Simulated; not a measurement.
# C (Fd-3m): P_C, q = 0, part 2 of 2

How does the lattice of C (Fd-3m) respond to P_C at charge 0, and which states lie at the filling edge? The model is a cell of 128 host atoms with 1 C taken out and 1 P put in.

Plane-wave PAW DFT, PBEsol; relaxation and single points of a defect supercell.

So far: Set-up; Relaxation, PBEsol.

### Step 3. Levels and charges at this geometry

Level of this step: plane-wave PAW DFT, PBEsol; single point of a neutral defect supercell on the structure relaxed with PBEsol; PAW set soft_1.

Defect states can disperse in a cell of this size, so the energy is taken again at a 2×2×2 shifted mesh, on the relaxed structure. This run also reports how far each state near the gap is spread, and the spin density at the nuclei.

The sampling is now a 2×2×2 shifted mesh.

q0_M1.point/input.yaml reads:

```yaml
crystal:
  checkpoint: "../q0_M1.relax.run"
  host: checkpoint
basis:
  ecutwfc: 420
  xc_grid: 2
hamiltonian:
  xc: pbesol
  pseudopotentials: { kind: paw, paw: { folder: soft_1 }, xc_functional: pbe }
kpoints:
  mp_grid: { grid: [2, 2, 2], shift: [0.5, 0.5, 0.5] }
magnetization:
  spin_polarized: true
  initial_magnetization: 1
  spin_locking: { lock_magnetization: hard }
scf:
  occupations: { method: fermi_dirac, width: 0.01 }
  max_iter: 60
output:
  forces: true
  eigenvalues: true
  charged_corrections:
    epsilon: 5.87
    static_epsilon: 5.87
    defect_position: [0.5, 0.5, 0.5]
  eigenstates: { localisation: true }
  populations: true
  efg: {}
checkpoint:
  read: "../q0_M1.relax.run"
  write: "../q0_M1.point.run"
  compress: false
  write_wavefunctions: false
  write_every: 100000
```

Launch:

```bash
$ dft run input.yaml --threads 4 --pin off --max-ram 7536MiB --backend cpu --events-out ev --progress --plain --runs-dir out
```

Numbers of over 12 decimals in the logs are rounded to 6 here.

What it wrote:

```text
[...]
Warning: the atoms were moved onto the symmetric positions of the space group found under crystal.symmetry.tolerance 1.0e-5 (fractional; [...]
Warning: at least one further symmetry operation maps every atom of the structure, as the run holds it, onto an atom to within 2.15e-5 (fractional), and is not used: no operation is sought that the atoms, as the run holds them, miss by more than 2.00e-5, [...]
Warning: checkpoint.read: the run can stay near the saved state's solution: 65 site(s) moved relative to the saved geometry (max |Δs| = 7.053e-6 fractional); [...]
crystal.checkpoint: the structure is that of <dir>, a `relax` run, at its step 17: its result, under pbesol at a charge of 0 e; 128 atoms read, 0 with a starting moment; crystal.structure_sha256 for this input is
[...]
Crystal: 128 atoms, lattice volume = 718.100 Å³
Basis set: ecut = 420 eV, 14163 PW (Γ), exchange–correlation on 144×144×144 points (8 copies of the dense FFT grid, shifted against one another)
Bands: 385, of which v1, the nominal top of the filled ones, is band 257 counted from 1 (256 counted from 0)
Symmetry: 2 space group operations
[...]
k-points: 3 of 8 (time reversal used)
[...]
Starting moments: Σ|m| = 1 μB on 128 of 128 sites; this step starts from the density that it was given
[...]
iter 1 solved again at ethr=1.65e-5 eV; its pass at ethr=3.10e-3 eV (dr2=8.47e-2 eV) is discarded
[...]
SCF iter   8: F=-32060.268870 eV  HF=-32060.268870 eV  |F-HF|=2.18e-10  |Δ(HF+E_count)|=   1.28e-9  Δρ=1.35e-7 (↑1.35e-7 ↓1.14e-7)  dr2=3.74e-10  dr2_m=1.85e-11  M=1.000 μB ∫|m|=1.008 μB  ethr=1.00e-12  ⟨swp⟩=2.5  Hψ=3876  notcnv=0
SCF 1 converged in 8 iterations: F = -32060.268870 eV  dr2 = 3.74e-10
[...]
SCF converged after 8 iterations
Stability checked in part: among states of this total moment the steps that led to this state did not find it unstable. No probe was made; neither looks for a lower state of another moment (fixed_total_moment; see scf.lower_state_search)
Magnetization: 1.0000 μB (257.0000 up, 256.0000 down)
Absolute magnetization: 1.0088 μB (∫|ρ↑−ρ↓|, with the PAW one-centre terms)
[...]
Per-site moments (μB) at R_I (Å): [(0.000917334, 0.633835), (0.00147471, 0.634587), (0.00118007, 0.634018), [... 125 left out ...]
Free energy (F): -32060.268870 eV
[...]
Internal energy: -32060.268869 eV  (E = F + TS)
E sigma→0 (E₀):  -32060.268869 eV
Entropy (-TS):   -0.000001 eV (-0.000 meV/atom)
Fermi energy:    17.683043 (↑ 17.752057, ↓ 15.590523) eV
[...]
--- Forces (eV/Å), atoms counted from 1 ---
  atom   1  C      0.06916354     0.06943690     0.06916354
  atom   2  C     -0.04993655    -0.04921916    -0.04993655
  [... 51 atoms left out ...]
  atom  54  C     -0.20936806    -0.12148894    -0.12172587
  [... 22 atoms left out ...]
  atom  77  C     -0.19496327     0.20964847    -0.19496327
  atom  78  C     -0.12161947    -0.21108347    -0.12161947
  [... 4 atoms left out ...]
  atom  83  C     -0.19313480    -0.19481563     0.21024331
  atom  84  C     -0.12172587    -0.12148894    -0.20936806
  atom  85  P      0.67901058     0.67511516     0.67901058
  atom  86  C     -0.16047832    -0.16225386    -0.16047832
  atom  87  C     -0.01650438    -0.01710110     0.01487656
  [... 5 atoms left out ...]
  atom  93  C     -0.01663874     0.01342475    -0.01663874
  [... 23 atoms left out ...]
  atom 117  C      0.01487656    -0.01710110    -0.01650438
  [... 11 atoms left out ...]
  max |Σ_I F_I| component: 4.10e-6 eV/Å
--- PAW observables at the nuclei: V_zz in 10²¹ V/m², potentials from the cell's mean, atoms counted from 1 ---
  [... 106 lines on atoms farther from the defect left out ...]
  atom  54  C  V_zz =    -0.838743   η = 0.1455   by run symmetry: allowed
            electrostatic potential = -419.711242 V   contact ρ = 860.263650 e/Å³   contact ρ_s (e/Å³): all electrons +0.237243, valence +0.237088
  [... 44 lines on atoms farther from the defect left out ...]
  atom  77  C  V_zz =    +0.415411   η = 0.5446   by run symmetry: allowed
[...]
atom  78  C  V_zz =    -0.839022   η = 0.1461   by run symmetry: allowed
[...]
atom  83  C  V_zz =    +0.415226   η = 0.5448   by run symmetry: allowed
[...]
atom  84  C  V_zz =    -0.838743   η = 0.1455   by run symmetry: allowed
[...]
atom  85  P  V_zz =    -0.262867   η = 0.0098   by run symmetry: allowed
[...]
atom  86  C  V_zz =    -0.951693   η = 0.0004   by run symmetry: allowed
[...]
atom  87  C  V_zz =    -0.317917   η = 0.9747   by run symmetry: allowed
[...]
atom  93  C  V_zz =    -0.318041   η = 0.9751   by run symmetry: allowed
[...]
atom 117  C  V_zz =    -0.317917   η = 0.9747   by run symmetry: allowed
[...]
--- Band table (eV; the first three rows and the last of 6) ---
[...]
[... further k-points left out ...]
--- Löwdin populations: 128 sites ---
  site symbol       q [e]    m [muB]
     0      C      3.9875     0.0024
     1      C      3.9893     0.0035
  [... 51 atoms left out ...]
    53      C      4.2018     0.0178
  [... 22 atoms left out ...]
    76      C      3.9928     0.0164
    77      C      4.2018     0.0178
  [... 4 atoms left out ...]
    82      C      3.9928     0.0164
    83      C      4.2018     0.0178
    84      P      3.7102     0.1527
    85      C      4.2172     0.0448
    86      C      3.9903     0.0069
  [... 5 atoms left out ...]
    92      C      3.9903     0.0069
  [... 23 atoms left out ...]
   116      C      3.9903     0.0069
  [... 11 atoms left out ...]
  spilling = 0.003588 (of n_electrons = 513.000000)
```

The job ended after 4 min (4 threads of Arm Neoverse V2, shared host; peak memory 5.2 GiB; 16 min of CPU time).

In the SCF lines HF is the Harris–Foulkes energy and dr2 the Hartree energy of the density residual, in eV; the loop may stop once dr2 is under the threshold and the program's other checks hold. Hψ counts applications of the Hamiltonian.

Under PBEsol at a 2×2×2 shifted mesh the largest force component on this structure is 0.68 eV/Å, so it isn't at rest in these settings.

From eigenstates.tsv, first k-point; energies on the run's zero. The participation number counts the atoms that a state is spread over, of 128; bands count from 0.

| spin | band | energy (eV) | occupation | participation | largest share on | share |
| --- | --- | --- | --- | --- | --- | --- |
| down | 250 | 12.210 | 1.00 | 89.6 | C86 | 0.03 |
| down | 251 | 12.426 | 1.00 | 125.5 | C72 | 0.01 |
| down | 252 | 12.426 | 1.00 | 125.5 | C24 | 0.01 |
| down | 253 | 12.951 | 1.00 | 126.4 | C86 | 0.01 |
| down | 254 | 13.451 | 1.00 | 127.0 | C127 | 0.01 |
| down | 255 | 13.451 | 1.00 | 127.0 | C17 | 0.01 |
| down | 256 | 17.858 | 0.00 | 37.7 | P85 | 0.12 |
| down | 257 | 17.931 | 0.00 | 43.0 | P85 | 0.11 |
| down | 258 | 17.931 | 0.00 | 43.0 | P85 | 0.11 |
| down | 259 | 18.159 | 0.00 | 121.7 | C86 | 0.01 |
| down | 260 | 18.159 | 0.00 | 121.8 | C86 | 0.01 |
| up | 251 | 12.417 | 1.00 | 125.6 | C72 | 0.01 |
| up | 252 | 12.417 | 1.00 | 125.6 | C24 | 0.01 |
| up | 253 | 12.941 | 1.00 | 126.5 | C127 | 0.01 |
| up | 254 | 13.443 | 1.00 | 126.9 | C127 | 0.01 |
| up | 255 | 13.443 | 1.00 | 126.9 | C127 | 0.01 |
| up | 256 | 17.638 | 1.00 | 24.4 | P85 | 0.17 |
| up | 257 | 17.868 | 0.00 | 37.4 | P85 | 0.12 |
| up | 258 | 17.868 | 0.00 | 37.4 | P85 | 0.12 |
| up | 259 | 18.145 | 0.00 | 121.5 | C86 | 0.01 |
| up | 260 | 18.145 | 0.00 | 121.5 | C86 | 0.01 |
| up | 261 | 18.207 | 0.00 | 121.1 | C86 | 0.01 |

Under PBEsol at the first k-point of a 2×2×2 shifted mesh, the highest filled state is spin up, spread over 24 of 128 atoms, and the lowest empty one, 0.22 eV above it, is spin down, spread over 38 of 128 atoms.

Valence electrons by atom (Löwdin), nearest atoms first, with the excess over far atoms of the same element, which can also hold differences between inequivalent host sites (the log counts sites from 0):

| atom | distance from the centre (Å) | electrons | excess |
| --- | --- | --- | --- |
| P85 | 0.06 | 3.710 | - |
| C86 | 1.67 | 4.217 | 0.229 |
| C84 | 1.70 | 4.202 | 0.214 |
| C78 | 1.71 | 4.202 | 0.214 |
| C54 | 1.71 | 4.202 | 0.214 |
| C117 | 2.54 | 3.990 | 0.002 |
| C93 | 2.54 | 3.990 | 0.002 |
| C83 | 2.54 | 3.993 | 0.005 |

The largest moments in the atoms' spheres: P85 0.04, C86 0.02, C70 0.01, C82 0.01, C22 0.01, C78 0.01 μB.

Isotropic hyperfine couplings from the contact spin densities (Fermi contact term with core polarisation, no dipolar part), the largest:

| atom | isotope | distance from the centre (Å) | contact spin density (e/Å³) | A (MHz) |
| --- | --- | --- | --- | --- |
| P85 | 31P | 0.06 | 0.322 | 86.4 |
| C86 | 13C | 1.67 | 0.498 | 83.0 |
| C48 | 13C | 2.96 | 0.252 | 42.0 |
| C108 | 13C | 2.95 | 0.252 | 42.0 |
| C60 | 13C | 2.95 | 0.252 | 42.0 |
| C78 | 13C | 1.71 | 0.237 | 39.5 |
| C54 | 13C | 1.71 | 0.237 | 39.5 |
| C84 | 13C | 1.70 | 0.237 | 39.5 |
| C77 | 13C | 2.55 | 0.217 | 36.2 |
| C53 | 13C | 2.55 | 0.217 | 36.2 |

### Step 4. Summary of results

```
charge                                                                 : 0
total moment                                                           : 1.00 μB, locked in the input
energy gained in the first finished relaxation of this state as set up : 9.54 eV, from the randomly displaced start
largest displacement from the ideal sites                              : 0.17 Å
neighbours of P85                                                      : C 1.69, C 1.69, C 1.69, C 1.73, C 2.49, C 2.49, C 2.49 Å
move of P85 off its site                                               : 0.06 Å
highest filled state at the first k-point                              : spin up, spread over 24 of 128 atoms
lowest empty state at the first k-point                                : 0.22 eV above it, spin down, spread over 38 of 128 atoms
```

At charge 0 the cell relaxes by 9.54 eV from its start (a figure that depends in part on that start) in its first finished relaxation; after the last one (PBEsol) atoms stand up to 0.17 Å from the ideal sites; at the first k-point the highest filled state is spread over 24 of 128 atoms and the lowest empty one lies 0.22 eV above it. place-levels (PBEsol) holds charge 0 at 1 μB, and puts (+1/0) at 3.65 eV and (0/−1) at 4.15 eV (with band filling) above the valence top, with a gap of 4.02 eV. The energy fell by 9.539 eV from the randomly displaced start; against the sites as typed, C78 ends farthest off, by 0.17 Å, once the mean shift is taken out. Limits: PBEsol makes the gap too small and tends to spread out bound carriers; force components of up to 0.68 eV/Å remain in a run at the final settings.

[Logs are printed without paths, hosts, clocks, repeated set-up lines and the standing remarks that a program may print on its own settings, such as how far it seeks lower states.]

[Hosts, paths, dates, database ids (printed as entryN), source tags and the programs' standing remarks are cut or masked in the printed files.]

[A defect's name tells the site on which it was built; relaxed atoms can leave that site.]

[For some hosts the program warned that the k-mesh of the response run may be too coarse for force constants and the static dielectric constant; such warnings are not shown here.]
